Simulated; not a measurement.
# Si_Mg (site 2) in CaMg3Si4O12 (C2), charge +2

One charge state (+2) of a antisite in CaMg3Si4O12 (C2), run in a cell of 80 host atoms with 1 Mg taken out and 1 Si put in.

Method: plane-wave PAW DFT, PBEsol; relaxation and single points of a defect supercell at fixed charge in a uniform background.

## 1. The starting structure

The cell holds 80 atoms: 4 Ca, 11 Mg, 17 Si and 48 O. Its edges and angles: a = 10.321 Å, b = 9.607 Å, c = 13.176 Å, α = 51.0°, β = 61.9°, γ = 82.7°. It derives from CaMg3Si4O12 (space group C2). Nearest the centre at fractional (0.372, 0.628, 0.372): Si13 at 0.00 Å, O43 at 2.02 Å, O46 at 2.02 Å, O50 at 2.03 Å, O55 at 2.03 Å, O77 at 2.97 Å, O73 at 2.97 Å, O65 at 2.99 Å. The cell carries charge +2.

The host's dielectric constants go in as inputs: principal values (2.94, 2.96, 3.04) for the electrons alone, principal values (7.02, 8.02, 8.51) with the ions, computed on the host (DFPT, PBEsol).

The cell's shortest repeat is 9.6 Å.

## 2. Geometry, PBEsol

Random displacements of about 0.05 Å break the site symmetry at the start, so that the relaxation can reach a distorted minimum if there is one. Forces are taken at one point at (¼, ¼, ¼). The cell holds 2 electrons fewer than the neutral one, with a uniform background that keeps it neutral on the whole.

Contents of qp2.relax/input.yaml:

```yaml
crystal:
  lattice:
    - [-1.56522574, 8.88673613, 5.01060885]
    - [8.16220748, 0.0, 5.06687067]
    - [9.72743322, 8.88673613, 0.05626182]
  atoms:
    - { symbol: Ca, position: [0.40057932, 0.09942068, 0.40057932] }
    - { symbol: Ca, position: [0.40057932, 0.09942068, 0.90057932] }
    - { symbol: Ca, position: [0.90057932, 0.59942068, 0.40057932] }
    - { symbol: Ca, position: [0.90057932, 0.59942068, 0.90057932] }
    - { symbol: Mg, position: [0.20434025, 0.29565975, 0.20434025] }
    - { symbol: Mg, position: [0.20434025, 0.29565975, 0.70434025] }
    - { symbol: Mg, position: [0.70434025, 0.79565975, 0.20434025] }
    - { symbol: Mg, position: [0.70434025, 0.79565975, 0.70434025] }
    - { symbol: Mg, position: [0.04814516, 0.95185484, 0.04814516] }
    - { symbol: Mg, position: [0.04814516, 0.95185484, 0.54814516] }
    - { symbol: Mg, position: [0.54814516, 0.45185484, 0.04814516] }
    - { symbol: Mg, position: [0.54814516, 0.45185484, 0.54814516] }
    - { symbol: Si, position: [0.37229638, 0.62770362, 0.37229638] }
    - { symbol: Mg, position: [0.37229638, 0.62770362, 0.87229638] }
    - { symbol: Mg, position: [0.87229638, 0.12770362, 0.37229638] }
    - { symbol: Mg, position: [0.87229638, 0.12770362, 0.87229638] }
    - { symbol: Si, position: [0.14703778, 0.34875196, 0.44414835] }
    - { symbol: Si, position: [0.14703778, 0.34875196, 0.94414835] }
    - { symbol: Si, position: [0.64703778, 0.84875196, 0.44414835] }
    - { symbol: Si, position: [0.64703778, 0.84875196, 0.94414835] }
    - { symbol: Si, position: [0.44414835, 0.06006191, 0.14703778] }
    - { symbol: Si, position: [0.44414835, 0.06006191, 0.64703778] }
    - { symbol: Si, position: [0.94414835, 0.56006191, 0.14703778] }
    - { symbol: Si, position: [0.94414835, 0.56006191, 0.64703778] }
    - { symbol: Si, position: [0.10340743, 0.90791398, 0.30247224] }
    - { symbol: Si, position: [0.10340743, 0.90791398, 0.80247224] }
    - { symbol: Si, position: [0.60340743, 0.40791398, 0.30247224] }
    - { symbol: Si, position: [0.60340743, 0.40791398, 0.80247224] }
    - { symbol: Si, position: [0.30247224, 0.68620635, 0.10340743] }
    - { symbol: Si, position: [0.30247224, 0.68620635, 0.60340743] }
    - { symbol: Si, position: [0.80247224, 0.18620635, 0.10340743] }
    - { symbol: Si, position: [0.80247224, 0.18620635, 0.60340743] }
    - { symbol: O, position: [0.18391684, 0.2127018, 0.4063647] }
    - { symbol: O, position: [0.18391684, 0.2127018, 0.9063647] }
    - { symbol: O, position: [0.68391684, 0.7127018, 0.4063647] }
    - { symbol: O, position: [0.68391684, 0.7127018, 0.9063647] }
    - { symbol: O, position: [0.4063647, 0.19701666, 0.18391684] }
    - { symbol: O, position: [0.4063647, 0.19701666, 0.68391684] }
    - { symbol: O, position: [0.9063647, 0.69701666, 0.18391684] }
    - { symbol: O, position: [0.9063647, 0.69701666, 0.68391684] }
    - { symbol: O, position: [0.06554872, 0.04019463, 0.3446763] }
    - { symbol: O, position: [0.06554872, 0.04019463, 0.8446763] }
    - { symbol: O, position: [0.56554872, 0.54019463, 0.3446763] }
    - { symbol: O, position: [0.56554872, 0.54019463, 0.8446763] }
    - { symbol: O, position: [0.3446763, 0.54958035, 0.06554872] }
    - { symbol: O, position: [0.3446763, 0.54958035, 0.56554872] }
    - { symbol: O, position: [0.8446763, 0.04958035, 0.06554872] }
    - { symbol: O, position: [0.8446763, 0.04958035, 0.56554872] }
    - { symbol: O, position: [0.23958827, 0.37304052, 0.00408905] }
    - { symbol: O, position: [0.23958827, 0.37304052, 0.50408905] }
    - { symbol: O, position: [0.73958827, 0.87304052, 0.00408905] }
    - { symbol: O, position: [0.73958827, 0.87304052, 0.50408905] }
    - { symbol: O, position: [0.00408905, 0.38328216, 0.23958827] }
    - { symbol: O, position: [0.00408905, 0.38328216, 0.73958827] }
    - { symbol: O, position: [0.50408905, 0.88328216, 0.23958827] }
    - { symbol: O, position: [0.50408905, 0.88328216, 0.73958827] }
    - { symbol: O, position: [0.01344268, 0.90595329, 0.23249688] }
    - { symbol: O, position: [0.01344268, 0.90595329, 0.73249688] }
    - { symbol: O, position: [0.51344268, 0.40595329, 0.23249688] }
    - { symbol: O, position: [0.51344268, 0.40595329, 0.73249688] }
    - { symbol: O, position: [0.23249688, 0.84810715, 0.01344268] }
    - { symbol: O, position: [0.23249688, 0.84810715, 0.51344268] }
    - { symbol: O, position: [0.73249688, 0.34810715, 0.01344268] }
    - { symbol: O, position: [0.73249688, 0.34810715, 0.51344268] }
    - { symbol: O, position: [0.45978569, 0.79368823, 0.05974129] }
    - { symbol: O, position: [0.45978569, 0.79368823, 0.55974129] }
    - { symbol: O, position: [0.95978569, 0.29368823, 0.05974129] }
    - { symbol: O, position: [0.95978569, 0.29368823, 0.55974129] }
    - { symbol: O, position: [0.05974129, 0.68678478, 0.45978569] }
    - { symbol: O, position: [0.05974129, 0.68678478, 0.95978569] }
    - { symbol: O, position: [0.55974129, 0.18678478, 0.45978569] }
    - { symbol: O, position: [0.55974129, 0.18678478, 0.95978569] }
    - { symbol: O, position: [0.28693546, 0.96796815, 0.1809872] }
    - { symbol: O, position: [0.28693546, 0.96796815, 0.6809872] }
    - { symbol: O, position: [0.78693546, 0.46796815, 0.1809872] }
    - { symbol: O, position: [0.78693546, 0.46796815, 0.6809872] }
    - { symbol: O, position: [0.1809872, 0.56410919, 0.28693546] }
    - { symbol: O, position: [0.1809872, 0.56410919, 0.78693546] }
    - { symbol: O, position: [0.6809872, 0.06410919, 0.28693546] }
    - { symbol: O, position: [0.6809872, 0.06410919, 0.78693546] }
  host:
    repeats: [1, 1, 1]
    atoms:
      - { symbol: Ca, position: [0.40057932, 0.09942068, 0.40057932] }
      - { symbol: Ca, position: [0.40057932, 0.09942068, 0.90057932] }
      # ... 78 more atoms of the perfect host
total_charge: 2
basis:
  ecutwfc: 420
  xc_grid: 2
hamiltonian:
  xc: pbesol
kpoints:
  mp_grid: { grid: [1, 1, 1], shift: [0.25, 0.25, 0.25] }
scf:
  occupations: { method: fixed }
  max_iter: 60
output:
  forces: true
  charged_corrections:
    epsilon: [[2.95, 0.0, 0.03], [0.0, 2.96, 0.0], [0.03, 0.0, 3.03]]
    static_epsilon: [[8.32, 0.0, -0.49], [0.0, 8.02, 0.0], [-0.49, 0.0, 7.21]]
    defect_position: [0.372296, 0.627704, 0.372296]
relax:
  f_tol: 0.02
  max_steps: 80
  random_displacement: { amplitude: 0.05, seed: 1193 }
checkpoint:
  write: "../qp2.relax.run"
  compress: false
  write_wavefunctions: true
  write_every: 100000
```

Command:

```
> dft run input.yaml --threads 4 --pin off --max-ram 7536MiB --backend cpu --events-out ev --progress --plain --runs-dir out
```

Numbers of over 12 decimals in the logs are rounded to 6 here.

Log:

```text
[... repeated set-up lines and file paths are left out, and long positions are rounded to six places ...]
Engine: dft, aarch64-unknown-linux-gnu
Pseudopotentials: kind: paw
Pseudopotential: Ca, paw, valence charge 10, recommended cutoff 420 eV (normal), Ca.paw
Pseudopotential: Mg, paw, valence charge 10, recommended cutoff 420 eV (normal), Mg.paw
Pseudopotential: Si, paw, valence charge 4, recommended cutoff 420 eV (normal), Si.paw
Pseudopotential: O, paw, valence charge 6, recommended cutoff 420 eV (normal), O.paw
Functional definition: PBEsol
  exchange = pbesol_x
  correlation = pbesol_c
Crystal: 80 atoms, lattice volume = 867.851 Å³
Basis set: ecut = 420 eV, 16945 PW (Γ), exchange–correlation on 144×144×180 points (8 copies of the dense FFT grid, shifted against one another)
Bands: 332, of which v1, the nominal top of the filled ones, is band 252 counted from 1 (251 counted from 0)
Symmetry: 1 space group operations
k-points: 1
Non-local potential: Ca, projectors of the file, l = 0: 3, l = 1: 2, l = 2: 2
Non-local potential: Mg, projectors of the file, l = 0: 3, l = 1: 2, l = 2: 1
Non-local potential: Si, projectors of the file, l = 0: 2, l = 1: 2, l = 2: 2
Non-local potential: O, projectors of the file, l = 0: 2, l = 1: 2, l = 2: 1
PAW form: soft (Blöchl's): semilocal exchange-correlation on the pseudo side does not see the compensation charge
PAW frozen core: Ca, regenerated for the run's functional, and the local potential with it (the file was generated under x = pbe(κ = 0.804, μ = 0.219515), c = pbe(β = 0.066725))
PAW frozen core: Mg, regenerated for the run's functional, and the local potential with it (the file was generated under x = pbe(κ = 0.804, μ = 0.219515), c = pbe(β = 0.066725))
PAW frozen core: Si, regenerated for the run's functional, and the local potential with it (the file was generated under x = pbe(κ = 0.804, μ = 0.219515), c = pbe(β = 0.066725))
PAW frozen core: O, regenerated for the run's functional, and the local potential with it (the file was generated under x = pbe(κ = 0.804, μ = 0.219515), c = pbe(β = 0.066725))
PAW one-centre angular grid: Ca, 110 points (default); XC on 64 Gauss nodes
PAW one-centre angular grid: Mg, 110 points (default); XC on 64 Gauss nodes
PAW one-centre angular grid: Si, 110 points (default); XC on 64 Gauss nodes
PAW one-centre angular grid: O, 110 points (default); XC on 64 Gauss nodes
Initial density: superposition of atomic densities (neutral atoms scaled as one to the charged cell's electrons: chi_scale 0, normalization atom), corrected by the library's trained network
Initial wavefunctions: pseudopotential atomic-orbital guess
Functional: x = pbesol(κ = 0.804, μ = 0.123457), c = pbesol(β = 0.046)
SCF iter   1: F=—  HF=-65814.528787 eV  |F-HF|=—  |Δ(HF+E_count)|=         —  Δρ=1.65e-2  dr2=7.26e0  ethr=1.77e-3  ⟨swp⟩=5.0  Hψ=1073  notcnv=0  defer=78
preconditioner: auto → Resta (q_TF=auto, 2.492 Å⁻¹)  ε∞=3.4  [insulator: Δε(μ)=1.751 eV  Ē_g=16.371 eV  n_scr=216 (ndim 8)  ℏωp=25.5 eV  f_vac=0.005  ε∞_Penn≈3.4]
SCF iter   2: F=—  HF=-65812.551597 eV  |F-HF|=—  |Δ(HF+E_count)|=    1.98e0  Δρ=8.37e-3  dr2=1.55e0  ethr=1.44e-3  ⟨swp⟩=3.0  Hψ=488  notcnv=0  defer=78
SCF iter   3: F=—  HF=-65813.530243 eV  |F-HF|=—  |Δ(HF+E_count)|=   9.79e-1  Δρ=3.18e-2  dr2=1.88e1  ethr=3.07e-4  ⟨swp⟩=5.0  Hψ=456  notcnv=0  defer=78  recentre
SCF iter   4: F=—  HF=-65812.300410 eV  |F-HF|=—  |Δ(HF+E_count)|=    1.23e0  Δρ=1.21e-2  dr2=2.30e0  ethr=3.07e-4  ⟨swp⟩=3.0  Hψ=496  notcnv=0  defer=78
SCF iter   5: F=—  HF=-65812.389921 eV  |F-HF|=—  |Δ(HF+E_count)|=   8.95e-2  Δρ=8.68e-3  dr2=1.22e0  ethr=3.07e-4  ⟨swp⟩=3.0  Hψ=421  notcnv=0  defer=78
SCF iter   6: F=—  HF=-65812.274386 eV  |F-HF|=—  |Δ(HF+E_count)|=   1.16e-1  Δρ=5.86e-3  dr2=6.74e-1  ethr=2.42e-4  ⟨swp⟩=2.0  Hψ=258  notcnv=0  defer=78
SCF iter   7: F=—  HF=-65812.267500 eV  |F-HF|=—  |Δ(HF+E_count)|=   6.89e-3  Δρ=2.44e-2  dr2=1.12e1  ethr=1.34e-4  ⟨swp⟩=2.0  Hψ=259  notcnv=0  defer=78  recentre
SCF iter   8: F=—  HF=-65812.221655 eV  |F-HF|=—  |Δ(HF+E_count)|=   4.58e-2  Δρ=4.54e-3  dr2=3.98e-1  ethr=1.34e-4  ⟨swp⟩=1.0  Hψ=340  notcnv=0  defer=77
SCF iter   9: F=—  HF=-65812.214502 eV  |F-HF|=—  |Δ(HF+E_count)|=   7.15e-3  Δρ=3.45e-3  dr2=2.49e-1  ethr=7.90e-5  ⟨swp⟩=2.0  Hψ=258  notcnv=0  defer=76
SCF iter  10: F=—  HF=-65812.213168 eV  |F-HF|=—  |Δ(HF+E_count)|=   1.33e-3  Δρ=3.92e-3  dr2=3.01e-1  ethr=4.94e-5  ⟨swp⟩=1.0  Hψ=256  notcnv=0  defer=76
SCF iter  11: F=—  HF=-65812.208824 eV  |F-HF|=—  |Δ(HF+E_count)|=   4.34e-3  Δρ=2.91e-3  dr2=1.61e-1  ethr=4.94e-5  ⟨swp⟩=1.0  Hψ=256  notcnv=0  defer=76
SCF iter  12: F=—  HF=-65812.207398 eV  |F-HF|=—  |Δ(HF+E_count)|=   1.43e-3  Δρ=2.52e-3  dr2=1.18e-1  ethr=3.20e-5  ⟨swp⟩=1.0  Hψ=256  notcnv=0  defer=76
SCF iter  13: F=—  HF=-65812.206915 eV  |F-HF|=—  |Δ(HF+E_count)|=   4.83e-4  Δρ=2.32e-3  dr2=1.03e-1  ethr=2.35e-5  ⟨swp⟩=1.0  Hψ=256  notcnv=0  defer=76
SCF iter  14: F=—  HF=-65812.205744 eV  |F-HF|=—  |Δ(HF+E_count)|=   1.17e-3  Δρ=6.00e-4  dr2=3.92e-3  ethr=2.04e-5  ⟨swp⟩=1.0  Hψ=256  notcnv=0  defer=76
SCF iter  15: F=—  HF=-65812.207260 eV  |F-HF|=—  |Δ(HF+E_count)|=   1.52e-3  Δρ=3.42e-3  dr2=2.18e-1  ethr=7.78e-7  ⟨swp⟩=2.0  Hψ=406  notcnv=0  defer=76
[...]
relax step   1: F+E_penalty+E_count = -65812.20523304 eV  Δ(F+E_penalty+E_count) = +0.000e0 eV  max|allowed force component| = 4.309e0 eV/Å  Δτ_max = 0.0000 Å  (30 SCF iters, dr2 threshold 1.00e-5 eV, accepted)
[...]
relax step   2: F+E_penalty+E_count = -65814.90170781 eV  Δ(F+E_penalty+E_count) = -2.696e0 eV  max|allowed force component| = 3.827e0 eV/Å  Δτ_max = 0.0925 Å  (12 SCF iters, dr2 threshold 1.00e-4 eV, accepted)
relax step   3: F+E_penalty+E_count = -65817.80801173 eV  Δ(F+E_penalty+E_count) = -2.906e0 eV  max|allowed force component| = 1.672e0 eV/Å  Δτ_max = 0.1994 Å  (6 SCF iters, dr2 threshold 1.00e-4 eV, accepted)
relax step   4: F+E_penalty+E_count = -65818.68540092 eV  Δ(F+E_penalty+E_count) = -8.774e-1 eV  max|allowed force component| = 1.095e0 eV/Å  Δτ_max = 0.2000 Å  (6 SCF iters, dr2 threshold 1.00e-4 eV, accepted)
relax step   5: F+E_penalty+E_count = -65818.82622333 eV  Δ(F+E_penalty+E_count) = -1.408e-1 eV  max|allowed force component| = 3.420e-1 eV/Å  Δτ_max = 0.0579 Å  (5 SCF iters, dr2 threshold 1.00e-4 eV, accepted)
relax step   6: F+E_penalty+E_count = -65818.86691909 eV  Δ(F+E_penalty+E_count) = -4.070e-2 eV  max|allowed force component| = 1.389e-1 eV/Å  Δτ_max = 0.0305 Å  (5 SCF iters, dr2 threshold 1.14e-5 eV, accepted)
relax step   7: F+E_penalty+E_count = -65818.87589847 eV  Δ(F+E_penalty+E_count) = -8.979e-3 eV  max|allowed force component| = 7.744e-2 eV/Å  Δτ_max = 0.0595 Å  (7 SCF iters, dr2 threshold 1.88e-6 eV, accepted)
relax step   8: F+E_penalty+E_count = -65818.87967851 eV  Δ(F+E_penalty+E_count) = -3.780e-3 eV  max|allowed force component| = 3.424e-2 eV/Å  Δτ_max = 0.0139 Å  (6 SCF iters, dr2 threshold 9.89e-7 eV, accepted)
[...]
relax step   9: F+E_penalty+E_count = -65818.88036185 eV  Δ(F+E_penalty+E_count) = -6.833e-4 eV  max|allowed force component| = 1.230e-2 eV/Å  Δτ_max = 0.0122 Å  (6 SCF iters, accepted)
NSCF: frozen V_eff on 1 k-points
the band table was solved once a step of the walk had ended and its energy, with any forces and stress, was formed, with the checks that follow a solve (1540 applications of the Hamiltonian). They found nothing against the state; [...]
SCF converged after 6 iterations
Free energy (F): -65818.880362 eV
Harris-Foulkes:  -65818.880362 eV  (|F-HF|=3.95e-8)
Internal energy: -65818.880362 eV  (E = F + TS)
E sigma→0 (E₀):  -65818.880362 eV
Fermi energy:    5.758043 eV
--- Per-component energies (eV) ---
  E_band       = -4492.069182
  E_kinetic    = 11232.620722
  E_local      = -38635.534564  (includes V_loc(G=0)·N_el)
  E_nonlocal   = 4035.426341
  E_hartree    = 13822.770703
  E_xc         = -5325.676573
  E_vxc        = -6428.919009  (∫ρ·V_xc dr)
  E_paw        = -22264.347631  (= ΣΔE_a)
  E_vpaw       = -2341.313145  (= ΣTr[D̂ρ^β])
  E_aug_tail   = 0.121171  (compensation charges beyond the density's cutoff)
  E_ewald      = -28687.613543
  E_core_change = 3.353013  (= ΣΔE_core)
  E_smearing   = -0.000000  (= −TS)
  E_closure    = -0.000000  (closes the sum)
  E_deformation_potential = 30.990598  (in the stress; not in F)
  Σ components = -65818.880362   (vs F -65818.880362, Δ=0.00e0)
--- Forces (eV/Å), atoms counted from 1 ---
  atom   1  Ca    -0.00026506    -0.01230529     0.00244543
  atom   2  Ca    -0.00509535    -0.00544391    -0.00471560
  [... 3 atoms left out ...]
  atom   6  Mg     0.00299934     0.00167825    -0.00320452
  [... 6 atoms left out ...]
  atom  13  Si     0.00069136     0.00580669     0.00078638
  [... 29 atoms left out ...]
  atom  43  O     -0.00009287     0.00171909    -0.00016002
  [... 2 atoms left out ...]
  atom  46  O     -0.00125962     0.00189870    -0.00195933
  [... 3 atoms left out ...]
  atom  50  O      0.00292874    -0.00069332     0.00041478
  [... 4 atoms left out ...]
  atom  55  O     -0.00186971    -0.00115243    -0.00272503
  [... 9 atoms left out ...]
  atom  65  O     -0.00053144     0.00033630    -0.00148783
  [... 3 atoms left out ...]
  atom  69  O      0.00112716    -0.00111845     0.00196906
  [... 3 atoms left out ...]
  atom  73  O     -0.00003373    -0.00126886    -0.00368879
  [... 3 atoms left out ...]
  atom  77  O      0.00020688    -0.00190736     0.00117933
  [... 3 atoms left out ...]
  max |Σ_I F_I| component: 1.12e-4 eV/Å
--- Charged-cell corrections in eV (Makov–Payne, q = +2.000 e, ε = [[8.320, 0.000, -0.490], [0.000, 8.020, 0.000], [-0.490, 0.000, 7.210]]) ---
  F (periodic)     = -65818.880362  (uncorrected; the corrections below are reported, never added to it)
  E_corr1          = +1.109606  (monopole, q²α_M/2ε̄L, of the cell on which ε is isotropic)
  F Makov-Payne    = -65817.770756  (F + E_corr1; no measured alignment; for a localised charge, not one spread in a band: unchecked)
  no potential alignment in this run, which stands beside a crystal: run the host's input off dft write-host-input, and read the two finished runs by dft place-levels (neither reads a slab, a wire or a sheet, whose cell leaves a vacuum)
--- Band table (eV) ---
  k-point 0: bands = ["-66.8185", "-66.6014", "-66.6008", "-66.3144", [... 324 left out ...] "16.7753", "16.8392", "16.8827", "16.9351"]
--- Relaxed structure (9 steps of the walk, 9 accepted, 0 SCFs on fresh bases) ---
  F+E_penalty+E_count = -65818.88036185 eV   max|allowed force component| = 1.230e-2 eV/Å
  atoms:
    - { symbol: Ca, position: [0.401586, 0.097623, 0.402490] }
    - { symbol: Ca, position: [0.395709, 0.095661, 0.906129] }
    [... 3 atoms left out ...]
    - { symbol: Mg, position: [0.198347, 0.286073, 0.721593] }
    [... 6 atoms left out ...]
    - { symbol: Si, position: [0.392148, 0.607219, 0.392842] }
    [... 29 atoms left out ...]
    - { symbol: O, position: [0.553807, 0.540604, 0.349158] }
    [... 2 atoms left out ...]
    - { symbol: O, position: [0.348002, 0.555823, 0.554608] }
    [... 3 atoms left out ...]
    - { symbol: O, position: [0.262574, 0.443953, 0.458843] }
    [... 4 atoms left out ...]
    - { symbol: O, position: [0.458428, 0.834027, 0.263168] }
    [... 9 atoms left out ...]
    - { symbol: O, position: [0.458971, 0.803965, 0.047857] }
    [... 3 atoms left out ...]
    - { symbol: O, position: [0.047347, 0.688685, 0.459603] }
    [... 3 atoms left out ...]
    - { symbol: O, position: [0.271422, 0.976764, 0.173830] }
    [... 3 atoms left out ...]
    - { symbol: O, position: [0.173176, 0.577661, 0.271920] }
    [... 3 atoms left out ...]
```

Run time: 2.4 min. Hardware: 4 threads of Arm Neoverse V1, shared host; peak memory 1.9 GiB.

The steps of the relaxation:

| step | energy less that of the first step (eV) | largest force component (eV/Å) |
| --- | --- | --- |
| 1 | 0.0000 | 4.3091 |
| 2 | -2.6965 | 3.8269 |
| 3 | -5.6028 | 1.6717 |
| 4 | -6.4802 | 1.0946 |
| 5 | -6.6210 | 0.3420 |
| 6 | -6.6617 | 0.1389 |
| 7 | -6.6707 | 0.0774 |
| 8 | -6.6744 | 0.0342 |
| 9 | -6.6751 | 0.0123 |

The atoms that moved most (Å, from the sites as typed, ahead of the random displacement, the mean shift of all atoms taken out):

| atom | dx | dy | dz | length |
| --- | --- | --- | --- | --- |
| O50 | 0.101 | -0.194 | 0.475 | 0.523 |
| O55 | -0.103 | -0.193 | -0.474 | 0.522 |
| Si13 | 0.000 | 0.362 | 0.000 | 0.362 |
| Mg12 | 0.000 | 0.245 | 0.000 | 0.245 |
| O80 | 0.014 | 0.175 | 0.130 | 0.219 |
| O76 | -0.015 | 0.171 | -0.127 | 0.214 |
| Si17 | 0.001 | -0.102 | 0.177 | 0.204 |
| O77 | -0.025 | -0.200 | 0.032 | 0.204 |

The largest force component ends at 0.0123 eV/Å, within the tolerance of 0.02 eV/Å. The energy fell by 6.68 eV, counted from the randomly displaced start.

Neighbours of Si13 at the end:

| atom | distance (Å) |
| --- | --- |
| O50 | 1.651 |
| O55 | 1.651 |
| O46 | 1.677 |
| O43 | 1.677 |
| Mg7 | 2.977 |
| Mg6 | 2.978 |
| Mg12 | 3.008 |
| Si27 | 3.061 |
| Si30 | 3.061 |

[end of part 1 of 2]

[Logs are printed without paths, hosts, clocks, repeated set-up lines and the standing remarks that a program may print on its own settings, such as how far it seeks lower states.]

[Hosts, paths, dates, database ids (printed as entryN), source tags and the programs' standing remarks are cut or masked in the printed files.]

[A defect's name tells the site on which it was built; relaxed atoms can leave that site.]

[For some hosts the program warned that the k-mesh of the response run may be too coarse for force constants and the static dielectric constant; such warnings are not shown here.]
